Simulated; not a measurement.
# SnSe2: convergence and level of theory in optics

How far do the settings move the optical read-outs of SnSe2?

Program: an electronic-structure code. Level of theory: DFT, PBE, plane-wave PAW, default files, scalar-relativistic, independent-particle optical response without local fields. Results are calculated unless marked as measured.

This is a report of a sequence of runs, with most program output left out.

In doubt: masses and optical values from hybrid runs of this build are listed as unsure, which bears on optical spectra.

**1. The structure**

It takes space group P-3m1 (No. 164, trigonal). Conventional cell: a = 3.811 Å, b = 3.811 Å, c = 6.136 Å, α = 90.00°, β = 90.00°, γ = 120.00°. Nearest to Sn lie 6 Se at 2.68 Å. Se has 3 Sn at 2.68 Å nearest. Farther neighbours and most contacts between anions are not listed.

**2. Spectrum**

The spectrum is a sum over vertical transitions between filled and empty bands at the fixed density, so many empty bands are needed.

Input file input.yaml:

```yaml
crystal:
  lattice:
    - [3.811, 0.0, 0.0]
    - [-1.9055, 3.3004228138, 0.0]
    - [0.0, 0.0, 6.136]
  atoms:
    - { symbol: Sn, position: [0.0, 0.0, 0.0] }
    - { symbol: Se, position: [0.6666666667, 0.3333333333, 0.751] }
    - { symbol: Se, position: [0.3333333333, 0.6666666667, 0.249] }
kpoints:
  mp_grid: { grid: [7, 7, 4] }
scf:
  occupations: { method: fixed }
hamiltonian:
  xc: pbe
  pseudopotentials: { kind: paw }
output:
  optics:
    e_range: [0, 20]
    de: 0.05
    sigma: 0.1
    nscf_kmesh: { grid: [9, 9, 4] }
    bands: { spectra_wanted_up_to: 20 }
```

Launch:

```console
> dft run input.yaml --threads 4 --pin off --max-ram 8192MiB --backend cpu --events-out ev --progress --plain --runs-dir out
```

Wall time 27 s (4 threads of AMD EPYC 9R45, shared host); peak memory 1.1 GiB.

This step gave:

| Property | Result |
| --- | --- |
| electronic dielectric constant ε∞, mean over x, y and z (by symmetry where fewer were run) | 11.51 |
| absorption onset, first axis (α over 10⁴ cm⁻¹, or the direct gap if that lies higher) | 1.275 eV |
| main peak of Im epsilon, first axis | 3.867 eV |
| centre of weight of the strongest loss peak in the window | 17.44 eV |
| photocurrent from vertical transitions in a film 500 nm thick on a perfect mirror (two passes), AM1.5G, no front reflection, all carriers collected | 37.62 mA/cm² |
| least direct gap on the mesh | 1.104 eV |
| bands summed | 61 |
| spectra valid up to | 29.35 eV |
| program's estimate of the k-sum error in Im epsilon | 0.08 % |
| electrons in the f-sum | 22.38 |

The Im ε has structure finer than the step of the table below, so its rows give means over 0.5 eV, whole bins alone (the curve runs from 0 to 20 eV). Peaks (eV: height): E ∥ x or y 3.85: 19.1, 5.00: 17.4, 8.45: 5.70; E ∥ z 1.80: 10.2, 5.15: 17.9, 5.75: 18.1, 8.45: 6.05.

The Im ε by photon energy; means over each step:

```csv
photon energy (eV),E ∥ x or y,E ∥ z
0.5,0,0
1.0,0.0342,0.211
1.5,2.27,5.93
2.0,5.24,9.75
2.5,6.88,6.63
3.0,7.09,3.95
3.5,16.4,3.41
4.0,17.6,5.15
4.5,15.5,9.27
5.0,16.1,16.3
5.5,11.0,15.7
6.0,8.60,13.7
6.5,5.58,8.36
7.0,4.14,4.80
7.5,2.69,3.32
8.0,3.46,4.04
8.5,5.04,5.60
9.0,3.48,4.61
9.5,2.73,3.58
10.0,2.10,2.75
10.5,1.75,1.76
11.0,1.55,1.46
11.5,1.28,1.36
12.0,1.04,1.24
12.5,0.973,0.970
13.0,0.932,0.767
13.5,0.906,0.713
14.0,0.813,0.611
14.5,0.612,0.508
15.0,0.471,0.413
15.5,0.414,0.372
16.0,0.382,0.395
16.5,0.309,0.346
17.0,0.296,0.320
17.5,0.294,0.309
18.0,0.265,0.281
18.5,0.246,0.242
19.0,0.209,0.214
19.5,0.183,0.189
```

**3. Base functional on a coarse mesh, 7×7×4**

To tell the functional's effect from that of the sum over k, the base functional is repeated as a sum at the points of a coarse mesh.

input.yaml, the sections that differ from step 2:

```yaml
kpoints:
  mp_grid: { grid: [5, 5, 3] }
scf:
  occupations: { method: fixed }
  n_extra_bands: 14
output:
  optics:
    e_range: [0, 12]
    de: 0.05
    sigma: 0.2
    nscf_kmesh: { grid: [7, 7, 4] }
    kdotp_interpolation: "off"
    bands: scf
# crystal, hamiltonian: as in step 2
```

Elapsed: 0.95 s, on 4 threads; peak memory 0.41 GiB.

This step gave:

- electronic dielectric constant ε∞, mean over x, y and z (by symmetry where fewer were run): 12.29
- least direct gap on the mesh: 1.102 eV
- bands summed: 37
- spectra valid up to: 11.87 eV
- electrons in the f-sum: 16.84

The sum runs over mesh points 0.27 Å⁻¹ apart with no interpolation, so peaks are partly noise of the mesh and static values carry its error.

The runs together, line E ∥ x or y. The Im ε, E ∥ x or y by photon energy; read off at these points:

```
photon energy (eV)  base run  base functional on a coarse mesh, 7×7×4
              0.50         0                                        0
              1.00    7.0e-5                                    0.127
              1.50      2.37                                     4.40
              2.00      5.27                                     6.91
              2.50      7.20                                     5.72
              3.00      5.96                                     4.73
              3.40      17.4                                     23.3
              3.50      16.8                                     22.3
              3.85      19.1                                     19.8
              4.00      17.6                                     17.6
              4.50      14.8                                     9.82
              5.00      17.4                                     16.9
              5.50      9.95                                     10.2
              6.00      8.51                                     8.46
              6.50      5.47                                     6.91
              7.00      3.99                                     4.44
              7.50      2.59                                     1.97
              8.00      3.58                                     3.91
              8.50      5.63                                     5.09
              9.00      3.42                                     3.56
              9.50      2.73                                     2.78
             10.00      2.08                                     2.04
             10.50      1.74                                     1.56
             11.00      1.57                                     1.54
             11.50      1.29                                     1.22
             12.00      1.04                                        -
             12.50     0.986                                        -
             13.00     0.923                                        -
             13.50     0.898                                        -
             14.00     0.816                                        -
             14.50     0.608                                        -
             15.00     0.463                                        -
             15.50     0.411                                        -
             16.00     0.394                                        -
             16.50     0.304                                        -
             17.00     0.292                                        -
             17.50     0.294                                        -
             18.00     0.265                                        -
             18.50     0.244                                        -
             19.00     0.210                                        -
             19.50     0.184                                        -
             20.00     0.191                                        -
```

ε∞ goes from 11.5 to 12.3 and the least direct gap stays at 1.10 eV, in 3.5 % of the base run's time. The lines are 0.2 eV wide here and 0.1 eV there, which moves peaks by itself. This run lacks the estimate for the higher bands; the summed bands alone gave 11.5 in the other.

**4. Hybrid HSE06**

A hybrid functional mixes in exact exchange, which opens the gap towards quasiparticle values at a higher cost.

This step: DFT, HSE06, plane-wave PAW, default files, scalar-relativistic, independent-particle optical response without local fields.

input.yaml: that of step 3 with these lines changed.

```diff
@@ -15,3 +15,3 @@
 hamiltonian:
-  xc: pbe
+  xc: hse06
   pseudopotentials: { kind: paw }
@@ -23,3 +23,2 @@
     nscf_kmesh: { grid: [7, 7, 4] }
-    kdotp_interpolation: "off"
     bands: scf
```

Run time: 5.7 min. Hardware: 4 threads; peak memory 1.6 GiB; 22 min of CPU time.

Numbers from this step:

| Quantity | Value |
| --- | --- |
| electronic dielectric constant ε∞, mean over x, y and z (by symmetry where fewer were run) | 8.612 |
| least direct gap on the mesh | 1.926 eV |
| spectra valid up to | 9.804 eV |
| electrons in the f-sum | 18.68 |

The sum runs over mesh points 0.27 Å⁻¹ apart with no interpolation, so peaks are partly noise of the mesh and static values carry its error.

The runs together, line E ∥ x or y. Im ε, E ∥ x or y against photon energy; read off at these points:

| photon energy (eV) | yardstick | hybrid HSE06 |
| --- | --- | --- |
| 0.750 | 6.1e-4 | 0 |
| 1.000 | 0.127 | 0 |
| 1.250 | 1.91 | 0 |
| 1.500 | 4.40 | 0.00105 |
| 1.750 | 5.72 | 0.118 |
| 2.000 | 6.91 | 1.18 |
| 2.150 | 7.46 | 2.02 |
| 2.250 | 6.90 | 1.96 |
| 2.500 | 5.72 | 2.36 |
| 2.650 | 7.75 | 4.41 |
| 2.750 | 7.02 | 5.06 |
| 3.000 | 4.73 | 4.66 |
| 3.250 | 17.6 | 3.08 |
| 3.400 | 23.3 | 4.84 |
| 3.500 | 22.3 | 5.84 |
| 3.750 | 20.2 | 3.20 |
| 4.000 | 17.6 | 7.67 |
| 4.250 | 17.1 | 17.3 |
| 4.400 | 11.6 | 18.4 |
| 4.500 | 9.82 | 18.4 |
| 4.750 | 12.7 | 16.1 |
| 4.950 | 17.0 | 16.5 |
| 5.000 | 16.9 | 17.2 |
| 5.250 | 11.5 | 11.7 |
| 5.500 | 10.2 | 7.73 |
| 5.750 | 11.2 | 12.0 |
| 5.950 | 9.23 | 14.4 |
| 6.000 | 8.46 | 14.2 |
| 6.250 | 7.46 | 11.1 |
| 6.500 | 6.91 | 9.80 |
| 6.750 | 5.65 | 10.5 |
| 7.000 | 4.44 | 8.44 |
| 7.250 | 3.23 | 6.94 |
| 7.500 | 1.97 | 7.09 |
| 7.750 | 1.72 | 6.34 |
| 8.000 | 3.91 | 4.57 |
| 8.250 | 5.01 | 3.33 |
| 8.500 | 5.09 | 2.62 |
| 8.750 | 4.10 | 1.46 |
| 9.000 | 3.56 | 3.09 |
| 9.250 | 3.08 | 4.89 |
| 9.500 | 2.78 | 4.53 |
| 9.750 | 2.54 | 4.38 |
| 10.000 | 2.04 | - |
| 10.250 | 1.66 | - |
| 10.500 | 1.56 | - |
| 10.750 | 1.74 | - |
| 11.000 | 1.54 | - |
| 11.250 | 1.27 | - |
| 11.500 | 1.22 | - |
| 11.750 | 1.37 | - |

Against “base functional on a coarse mesh, 7×7×4”: ε∞ goes from 12.3 to 8.61 and the least direct gap goes from 1.10 to 1.93 eV, at 360 times that run's time.

**5. Functional LDA**

Another local or semilocal functional on the same cell shows how much of the result is the choice of functional.

This step: DFT, LDA, plane-wave PAW, default files, scalar-relativistic, independent-particle optical response without local fields.

Input file input.yaml:

```yaml
crystal:
  lattice:
    - [3.811, 0.0, 0.0]
    - [-1.9055, 3.3004228138, 0.0]
    - [0.0, 0.0, 6.136]
  atoms:
    - { symbol: Sn, position: [0.0, 0.0, 0.0] }
    - { symbol: Se, position: [0.6666666667, 0.3333333333, 0.751] }
    - { symbol: Se, position: [0.3333333333, 0.6666666667, 0.249] }
kpoints:
  mp_grid: { grid: [7, 7, 4] }
scf:
  occupations: { method: fixed }
hamiltonian:
  xc: lda
  pseudopotentials: { kind: paw }
output:
  optics:
    e_range: [0, 20]
    de: 0.05
    sigma: 0.1
    nscf_kmesh: { grid: [9, 9, 4] }
    bands: { spectra_wanted_up_to: 20 }
```

Wall time 27 s (4 threads); peak memory 1.2 GiB.

Read-outs, printed or worked out from the files:

```
electronic dielectric constant ε∞, mean over x, y and z (by symmetry where fewer were run)                                                          : 12.65
absorption onset, first axis (α over 10⁴ cm⁻¹, or the direct gap if that lies higher)                                                               : 1.130 eV
main peak of Im epsilon, first axis                                                                                                                 : 3.779 eV
centre of weight of the strongest loss peak in the window                                                                                           : 17.36 eV
photocurrent from vertical transitions in a film 500 nm thick on a perfect mirror (two passes), AM1.5G, no front reflection, all carriers collected : 43.65 mA/cm²
least direct gap on the mesh                                                                                                                        : 0.8788 eV
bands summed                                                                                                                                        : 61
spectra valid up to                                                                                                                                 : 29.19 eV
electrons in the f-sum                                                                                                                              : 22.43
```

The Im ε, E ∥ x or y has structure finer than the step of the table below, so its rows give means over 0.5 eV, whole bins alone (the curve runs from 0 to 20 eV). Peaks (eV: height): base run 3.85: 19.1, 5.00: 17.4, 8.45: 5.70; functional LDA 2.30: 8.19, 3.80: 19.6, 4.85: 17.6, 8.40: 5.54.

The runs together, line E ∥ x or y. Im ε, E ∥ x or y against photon energy; means over each step:

```
photon energy (eV)  base run  functional LDA
               0.5         0               0
               1.0    0.0342           0.410
               1.5      2.27            3.91
               2.0      5.24            6.70
               2.5      6.88            7.33
               3.0      7.09            10.2
               3.5      16.4            17.8
               4.0      17.6            18.3
               4.5      15.5            15.7
               5.0      16.1            15.0
               5.5      11.0            10.6
               6.0      8.60            7.32
               6.5      5.58            5.36
               7.0      4.14            3.60
               7.5      2.69            2.58
               8.0      3.46            3.66
               8.5      5.04            4.87
               9.0      3.48            3.25
               9.5      2.73            2.69
              10.0      2.10            2.11
              10.5      1.75            1.72
              11.0      1.55            1.53
              11.5      1.28            1.23
              12.0      1.04            1.02
              12.5     0.973           0.955
              13.0     0.932           0.926
              13.5     0.906           0.885
              14.0     0.813           0.797
              14.5     0.612           0.586
              15.0     0.471           0.464
              15.5     0.414           0.405
              16.0     0.382           0.374
              16.5     0.309           0.300
              17.0     0.296           0.296
              17.5     0.294           0.291
              18.0     0.265           0.261
              18.5     0.246           0.243
              19.0     0.209           0.202
              19.5     0.183           0.180
```

ε∞ goes from 11.5 to 12.7, the least direct gap goes from 1.10 to 0.879 eV, the onset goes from 1.27 to 1.13 eV and the main peak goes from 3.87 to 3.78 eV, at about the same cost.

[end of part 1 of 2]

[Logs are printed without paths, hosts, clocks, repeated set-up lines and the standing remarks that a program may print on its own settings, such as how far it seeks lower states.]

[Hosts, paths, dates, database ids (printed as entryN), source tags and the programs' standing remarks are cut or masked in the printed files.]
